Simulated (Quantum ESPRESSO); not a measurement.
# Carriers in CaS (Oldhamite)

Aim: where do the bands of CaS (Oldhamite) have their extrema, how heavy are electrons and holes, and what Seebeck coefficient follows?

Main program and level: Quantum ESPRESSO 7.5; DFT PBE, scalar-relativistic, plane waves, GBRV ultrasoft pseudopotentials.

The database entry behind the starting cell differs from later determinations by our own check (0.1 to 0.3 % short, probably kX units), so it need not match the best structure at ambient conditions.

## (1) The starting structure

The structure is cubic, space group Fm-3m (No. 225). The conventional cell has a = 5.686 Å, b = 5.686 Å, c = 5.686 Å, α = 90.00°, β = 90.00°, γ = 90.00°. Ca has 6 S at 2.84 Å nearest. S has 6 Ca at 2.84 Å nearest. Farther neighbours and most contacts between anions are not listed.

## (2) A first look on a coarse mesh

A cheap first run: it tells metal from semiconductor and sets the mesh and the occupations of what follows.

probe.in reads:

```
&CONTROL
  calculation = 'scf'
  prefix      = 'x'
  outdir      = './tmp'
  pseudo_dir  = './pseudo'
  tprnfor     = .true.
  tstress     = .true.
  verbosity   = 'high'
/
&SYSTEM
  ibrav       = 0
  nat         = 2
  ntyp        = 2
  ecutwfc     = 40.0
  ecutrho     = 240.0
  occupations = 'smearing'
  smearing    = 'gaussian'
  degauss     = 0.01
/
&ELECTRONS
  conv_thr         = 1.0d-07
  mixing_beta      = 0.7
  electron_maxstep = 100
/
ATOMIC_SPECIES
 Ca     40.0780  Ca.upf
 S      32.0600  S.upf
CELL_PARAMETERS angstrom
     0.000000000    2.843000000    2.843000000
     2.843000000    0.000000000    2.843000000
     2.843000000    2.843000000    0.000000000
ATOMIC_POSITIONS crystal
 Ca     0.000000000   0.000000000   0.000000000
 S      0.500000000   0.500000000   0.500000000
K_POINTS automatic
 6 6 6 0 0 0
```

On the command line:

```console
OMP_NUM_THREADS=1 mpirun -n 4 pw.x -nk 4 -in probe.in > probe.out
```

Output:

```text
Program PWSCF v.7.5

     This program is part of the open-source Quantum ESPRESSO suite
     for quantum simulation of materials; please cite
         "P. Giannozzi et al., J. Phys.:Condens. Matter 21 395502 (2009);
         "P. Giannozzi et al., J. Phys.:Condens. Matter 29 465901 (2017);
         "P. Giannozzi et al., J. Chem. Phys. 152 154105 (2020);
     in publications or presentations arising from this work. More details at

     Message from routine setup:
     using ibrav=0 with symmetry is DISCOURAGED, use correct ibrav instead

     G-vector sticks info
     --------------------
     sticks:   dense  smooth     PW     G-vecs:    dense   smooth      PW
     Sum         955     649    199                19579    10657    1837

     Using Slab Decomposition

     bravais-lattice index     =            0
     lattice parameter (alat)  =       7.5979  a.u.
     unit-cell volume          =     310.1396 (a.u.)^3
     number of atoms/cell      =            2
     number of atomic types    =            2
     number of electrons       =        16.00
     number of Kohn-Sham states=           12
     kinetic-energy cutoff     =      40.0000  Ry
     charge density cutoff     =     240.0000  Ry
     scf convergence threshold =      1.0E-07
     mixing beta               =       0.7000
     number of iterations used =            8  plain     mixing
     Exchange-correlation=  SLA  PW   PBX  PBC
                           (   1   4   3   4   0   0   0)

     celldm(1)=   7.597850  celldm(2)=   0.000000  celldm(3)=   0.000000
     celldm(4)=   0.000000  celldm(5)=   0.000000  celldm(6)=   0.000000

     crystal axes: (cart. coord. in units of alat)
               a(1) = (   0.000000   0.707107   0.707107 )
               a(2) = (   0.707107   0.000000   0.707107 )
               a(3) = (   0.707107   0.707107   0.000000 )

     reciprocal axes: (cart. coord. in units 2 pi/alat)
               b(1) = ( -0.707107  0.707107  0.707107 )
               b(2) = (  0.707107 -0.707107  0.707107 )
               b(3) = (  0.707107  0.707107 -0.707107 )

     PseudoPot. # 1 for Ca read from file:
     ./pseudo/Ca.upf
     Pseudo is Ultrasoft + core correction, Zval = 10.0
     Using radial grid of  845 points,  6 beta functions with:
                l(1) =   0
                l(2) =   0
                l(3) =   1
                l(4) =   1
                l(5) =   2
                l(6) =   2
     Q(r) pseudized with  8 coefficients,  rinner =    1.500   1.500   1.500
                                                       1.500   1.500

     PseudoPot. # 2 for S  read from file:
     ./pseudo/S.upf
     Pseudo is Ultrasoft + core correction, Zval =  6.0
     Using radial grid of  907 points,  6 beta functions with:
                l(1) =   0
                l(2) =   0
                l(3) =   1
                l(4) =   1
                l(5) =   2
                l(6) =   2
     Q(r) pseudized with  8 coefficients,  rinner =    1.300   1.300   1.300
                                                       1.300   1.300

     atomic species   valence    mass     pseudopotential
     Ca               10.00    40.07800     Ca( 1.00)
     S                 6.00    32.06000     S ( 1.00)

     48 Sym. Ops., with inversion, found

                                    s                        frac. trans.

      isym =  1     identity

 cryst.   s( 1) = (     1          0          0      )
                  (     0          1          0      )
                  (     0          0          1      )

 cart.    s( 1) = (  1.0000000 -0.0000000  0.0000000 )
                  ( -0.0000000  1.0000000  0.0000000 )
                  ( -0.0000000  0.0000000  1.0000000 )

      isym =  2     180 deg rotation - cart. axis [0,0,1]

 cryst.   s( 2) = (     0          1         -1      )
                  (     1          0         -1      )
                  (     0          0         -1      )

 cart.    s( 2) = ( -1.0000000  0.0000000  0.0000000 )
                  (  0.0000000 -1.0000000  0.0000000 )
                  (  0.0000000 -0.0000000  1.0000000 )

      isym =  3     180 deg rotation - cart. axis [0,1,0]

 cryst.   s( 3) = (     0         -1          1      )
                  (     0         -1          0      )
                  (     1         -1          0      )

 cart.    s( 3) = ( -1.0000000 -0.0000000 -0.0000000 )
                  (  0.0000000  1.0000000 -0.0000000 )
                  (  0.0000000  0.0000000 -1.0000000 )

      isym =  4     180 deg rotation - cart. axis [1,0,0]

 cryst.   s( 4) = (    -1          0          0      )
                  (    -1          0          1      )
                  (    -1          1          0      )

 cart.    s( 4) = (  1.0000000  0.0000000 -0.0000000 )
                  ( -0.0000000 -1.0000000 -0.0000000 )
                  ( -0.0000000 -0.0000000 -1.0000000 )

      isym =  5     180 deg rotation - cart. axis [1,1,0]

 cryst.   s( 5) = (    -1          0          1      )
[...]
cart.    s( 5) = ( -0.0000000  1.0000000 -0.0000000 )
[...]
isym =  6     180 deg rotation - cart. axis [1,-1,0]

 cryst.   s( 6) = (     0         -1          0      )
[...]
cart.    s( 6) = (  0.0000000 -1.0000000 -0.0000000 )
[...]
isym =  7      90 deg rotation - cart. axis [0,0,-1]

 cryst.   s( 7) = (     0          1          0      )
[...]
cart.    s( 7) = (  0.0000000  1.0000000  0.0000000 )
[...]
isym =  8      90 deg rotation - cart. axis [0,0,1]

 cryst.   s( 8) = (     1          0         -1      )
[...]
cart.    s( 8) = ( -0.0000000 -1.0000000  0.0000000 )
[...]
isym =  9     180 deg rotation - cart. axis [1,0,1]

 cryst.   s( 9) = (    -1          1          0      )
[...]
cart.    s( 9) = (  0.0000000  0.0000000  1.0000000 )
[...]
isym = 10     180 deg rotation - cart. axis [-1,0,1]

 cryst.   s(10) = (     0          0         -1      )
[...]
cart.    s(10) = ( -0.0000000  0.0000000 -1.0000000 )
[...]
isym = 11      90 deg rotation - cart. axis [0,1,0]

 cryst.   s(11) = (     0          0          1      )
[...]
cart.    s(11) = ( -0.0000000 -0.0000000  1.0000000 )
[...]
isym = 12      90 deg rotation - cart. axis [0,-1,0]

 cryst.   s(12) = (     1         -1          0      )
[...]
11.3024  12.1568  12.2889  12.2889

     occupation numbers
     1.0000   1.0000   1.0000   1.0000   1.0000   1.0000   1.0000   1.0000
     0.0000   0.0000   0.0000   0.0000

          k = 0.2357 0.0000-0.0000 (  1319 PWs)   bands (ev):

   -33.1216 -14.1406 -14.1131 -14.1131  -5.0297   4.7621   5.7622   5.7622
     9.6571  10.8673  11.1764  11.1790

     occupation numbers
     1.0000   1.0000   1.0000   1.0000   1.0000   1.0000   1.0000   1.0000
     0.0000   0.0000   0.0000   0.0000

          k = 0.3536 0.1179-0.1179 (  1330 PWs)   bands (ev):

   -33.1168 -14.1997 -14.1226 -14.1215  -4.7482   3.9115   5.1741   5.3665
     9.7429  11.6436  11.6547  12.1912

     occupation numbers
     1.0000   1.0000   1.0000   1.0000   1.0000   1.0000   1.0000   1.0000
     0.0000   0.0000   0.0000   0.0000

          k =-0.2357-0.4714 0.4714 (  1324 PWs)   bands (ev):

   -33.1130 -14.2473 -14.1351 -14.1231  -4.4890   3.3163   4.7047   4.9996
    10.6272  12.1910  12.4145  12.6983

     occupation numbers
     1.0000   1.0000   1.0000   1.0000   1.0000   1.0000   1.0000   1.0000
     0.0000   0.0000   0.0000   0.0000

          k =-0.1179-0.3536 0.3536 (  1323 PWs)   bands (ev):

   -33.1139 -14.2364 -14.1414 -14.1142  -4.5333   3.4228   4.8035   4.9645
    11.0557  11.7082  12.0761  12.3967

     occupation numbers
     1.0000   1.0000   1.0000   1.0000   1.0000   1.0000   1.0000   1.0000
     0.0000   0.0000   0.0000   0.0000

          k = 0.0000-0.2357 0.2357 (  1341 PWs)   bands (ev):

[...]
occupation numbers
[...]
k = 0.4714 0.0000-0.0000 (  1331 PWs)   bands (ev):

[...]
occupation numbers
[...]
k =-0.1179-0.5893 0.5893 (  1325 PWs)   bands (ev):

[...]
occupation numbers
[...]
k =-0.0000-0.4714 0.4714 (  1316 PWs)   bands (ev):

[...]
occupation numbers
[...]
k =-0.7071 0.0000 0.0000 (  1298 PWs)   bands (ev):

   -33.1103 -14.2250 -14.1501 -14.1501  -4.6282   3.7940   5.2694   5.2694
     8.4325  11.6847  12.1228  12.8729

     occupation numbers
     1.0000   1.0000   1.0000   1.0000   1.0000   1.0000   1.0000   1.0000
     0.0000   0.0000   0.0000   0.0000

          k =-0.2357-0.4714 0.7071 (  1329 PWs)   bands (ev):

   -33.1130 -14.2156 -14.1549 -14.1284  -4.5793   3.6996   4.8401   4.9680
    10.0267  11.7845  12.2854  12.4498

     occupation numbers
     1.0000   1.0000   1.0000   1.0000   1.0000   1.0000   1.0000   1.0000
     0.0000   0.0000   0.0000   0.0000

          k =-0.1179-0.3536 0.5893 (  1324 PWs)   bands (ev):

   -33.1111 -14.2190 -14.1693 -14.1380  -4.4935   3.7485   4.4291   4.8339
    10.9815  11.1057  12.5751  12.7106

     occupation numbers
     1.0000   1.0000   1.0000   1.0000   1.0000   1.0000   1.0000   1.0000
     0.0000   0.0000   0.0000   0.0000

          k =-0.7071 0.2357 0.0000 (  1312 PWs)   bands (ev):

   -33.1102 -14.2062 -14.1688 -14.1578  -4.5412   4.0126   4.6697   4.6930
     9.7514  11.9904  11.9956  12.6226

     occupation numbers
     1.0000   1.0000   1.0000   1.0000   1.0000   1.0000   1.0000   1.0000
     0.0000   0.0000   0.0000   0.0000

     the Fermi energy is     7.3823 ev

!    total energy              =     -99.34184968 Ry
     estimated scf accuracy    <          1.9E-09 Ry
     smearing contrib. (-TS)   =      -0.00000000 Ry
     internal energy E=F+TS    =     -99.34184968 Ry

     The total energy is F=E-TS. E is the sum of the following terms:
     one-electron contribution =     -27.57869326 Ry
     hartree contribution      =      18.91415374 Ry
     xc contribution           =     -20.47624922 Ry
     ewald contribution        =     -70.20106094 Ry

     convergence has been achieved in   8 iterations

     Forces acting on atoms (cartesian axes, Ry/au):

     atom    1 type  1   force =     0.00000000    0.00000000   -0.00000000
     atom    2 type  2   force =    -0.00000000   -0.00000000   -0.00000000
     The non-local contrib.  to forces
     atom    1 type  1   force =     0.00000000   -0.00000000    0.00000000
     atom    2 type  2   force =     0.00000000    0.00000000   -0.00000000
     The ionic contribution  to forces
     atom    1 type  1   force =    -0.00000000   -0.00000000   -0.00000000
     atom    2 type  2   force =    -0.00000000    0.00000000   -0.00000000
     The local contribution  to forces
     atom    1 type  1   force =    -0.00000000   -0.00000000   -0.00000000
     atom    2 type  2   force =     0.00000000    0.00000000    0.00000000
     The core correction contribution to forces
     atom    1 type  1   force =     0.00000000   -0.00000000   -0.00000000
     atom    2 type  2   force =     0.00000000   -0.00000000    0.00000000
     The Hubbard contrib.    to forces
     atom    1 type  1   force =     0.00000000    0.00000000    0.00000000
     atom    2 type  2   force =     0.00000000    0.00000000    0.00000000
     The SCF correction term to forces
     atom    1 type  1   force =     0.00000000    0.00000000    0.00000000
     atom    2 type  2   force =    -0.00000000    0.00000000    0.00000000

     Total force =     0.000000     Total SCF correction =     0.000000

     Computing stress (Cartesian axis) and pressure

          total   stress  (Ry/bohr**3)                   (kbar)     P=        7.48
   0.00005087   0.00000000   0.00000000            7.48        0.00        0.00
   0.00000000   0.00005087   0.00000000            0.00        7.48        0.00
   0.00000000  -0.00000000   0.00005087            0.00       -0.00        7.48

     kinetic stress (kbar)   9023.03     -0.00      0.00
                               -0.00   9023.03      0.00
                                0.00      0.00   9023.03

     local   stress (kbar)  -2521.14     -0.00      0.00
                               -0.00  -2521.14     -0.00
                                0.00     -0.00  -2521.14

     nonloc. stress (kbar)   4189.37      0.00      0.00
                                0.00   4189.37      0.00
                                0.00      0.00   4189.37

     hartree stress (kbar)   2990.45      0.00      0.00
                                0.00   2990.45      0.00
                                0.00      0.00   2990.45

     exc-cor stress (kbar)     79.42     -0.00      0.00
                               -0.00     79.42      0.00
                                0.00      0.00     79.42

     corecor stress (kbar)  -2654.41     -0.00      0.00
                               -0.00  -2654.41      0.00
                                0.00      0.00  -2654.41

     ewald   stress (kbar) -11099.23     -0.00      0.00
                               -0.00 -11099.23      0.00
                                0.00      0.00 -11099.23

     hubbard stress (kbar)      0.00      0.00      0.00
                                0.00      0.00      0.00
                                0.00      0.00      0.00

     DFT-D   stress (kbar)      0.00      0.00      0.00
[...]
XDM     stress (kbar)      0.00      0.00      0.00
[...]
dft-nl  stress (kbar)      0.00      0.00      0.00
                                0.00      0.00      0.00
                                0.00      0.00      0.00

     TS-vdW  stress (kbar)      0.00      0.00      0.00
                                0.00      0.00      0.00
                                0.00      0.00      0.00

     MDB     stress (kbar)      0.00      0.00      0.00
                                0.00      0.00      0.00
                                0.00      0.00      0.00

     3D-RISM stress (kbar)      0.00      0.00      0.00
                                0.00      0.00      0.00
                                0.00      0.00      0.00

     Writing all to output data dir ./tmp/x.save/ :
     XML data file, charge density, pseudopotentials, collected wavefunctions

   JOB DONE.
```

Run time: 2.3 s. Hardware: 4 MPI ranks of Arm Neoverse V2, shared host; peak memory 0.08 GiB.

Numbers from this step:

| Property | Result |
| --- | --- |
| free energy | -1351.6147 eV |
| energy per atom | -675.8074 eV |
| volume per atom | 22.98 Å³ |
| pressure | 0.7480 GPa |
| gap on the ground-state mesh | 2.354 eV |

The cell starts near rest (0.7 GPa), and the mesh shows a gap of 2.35 eV.

(Continued in part 2 of 5.)

[Launcher and loader lines and one remark on files are left out of these logs.]

[Logs are printed without paths, hosts, clocks, repeated set-up lines and the standing remarks that a program may print on its own settings, such as how far it seeks lower states.]

[Hosts, paths, dates, database ids (printed as entryN), source tags and the programs' standing remarks are cut or masked in the printed files.]
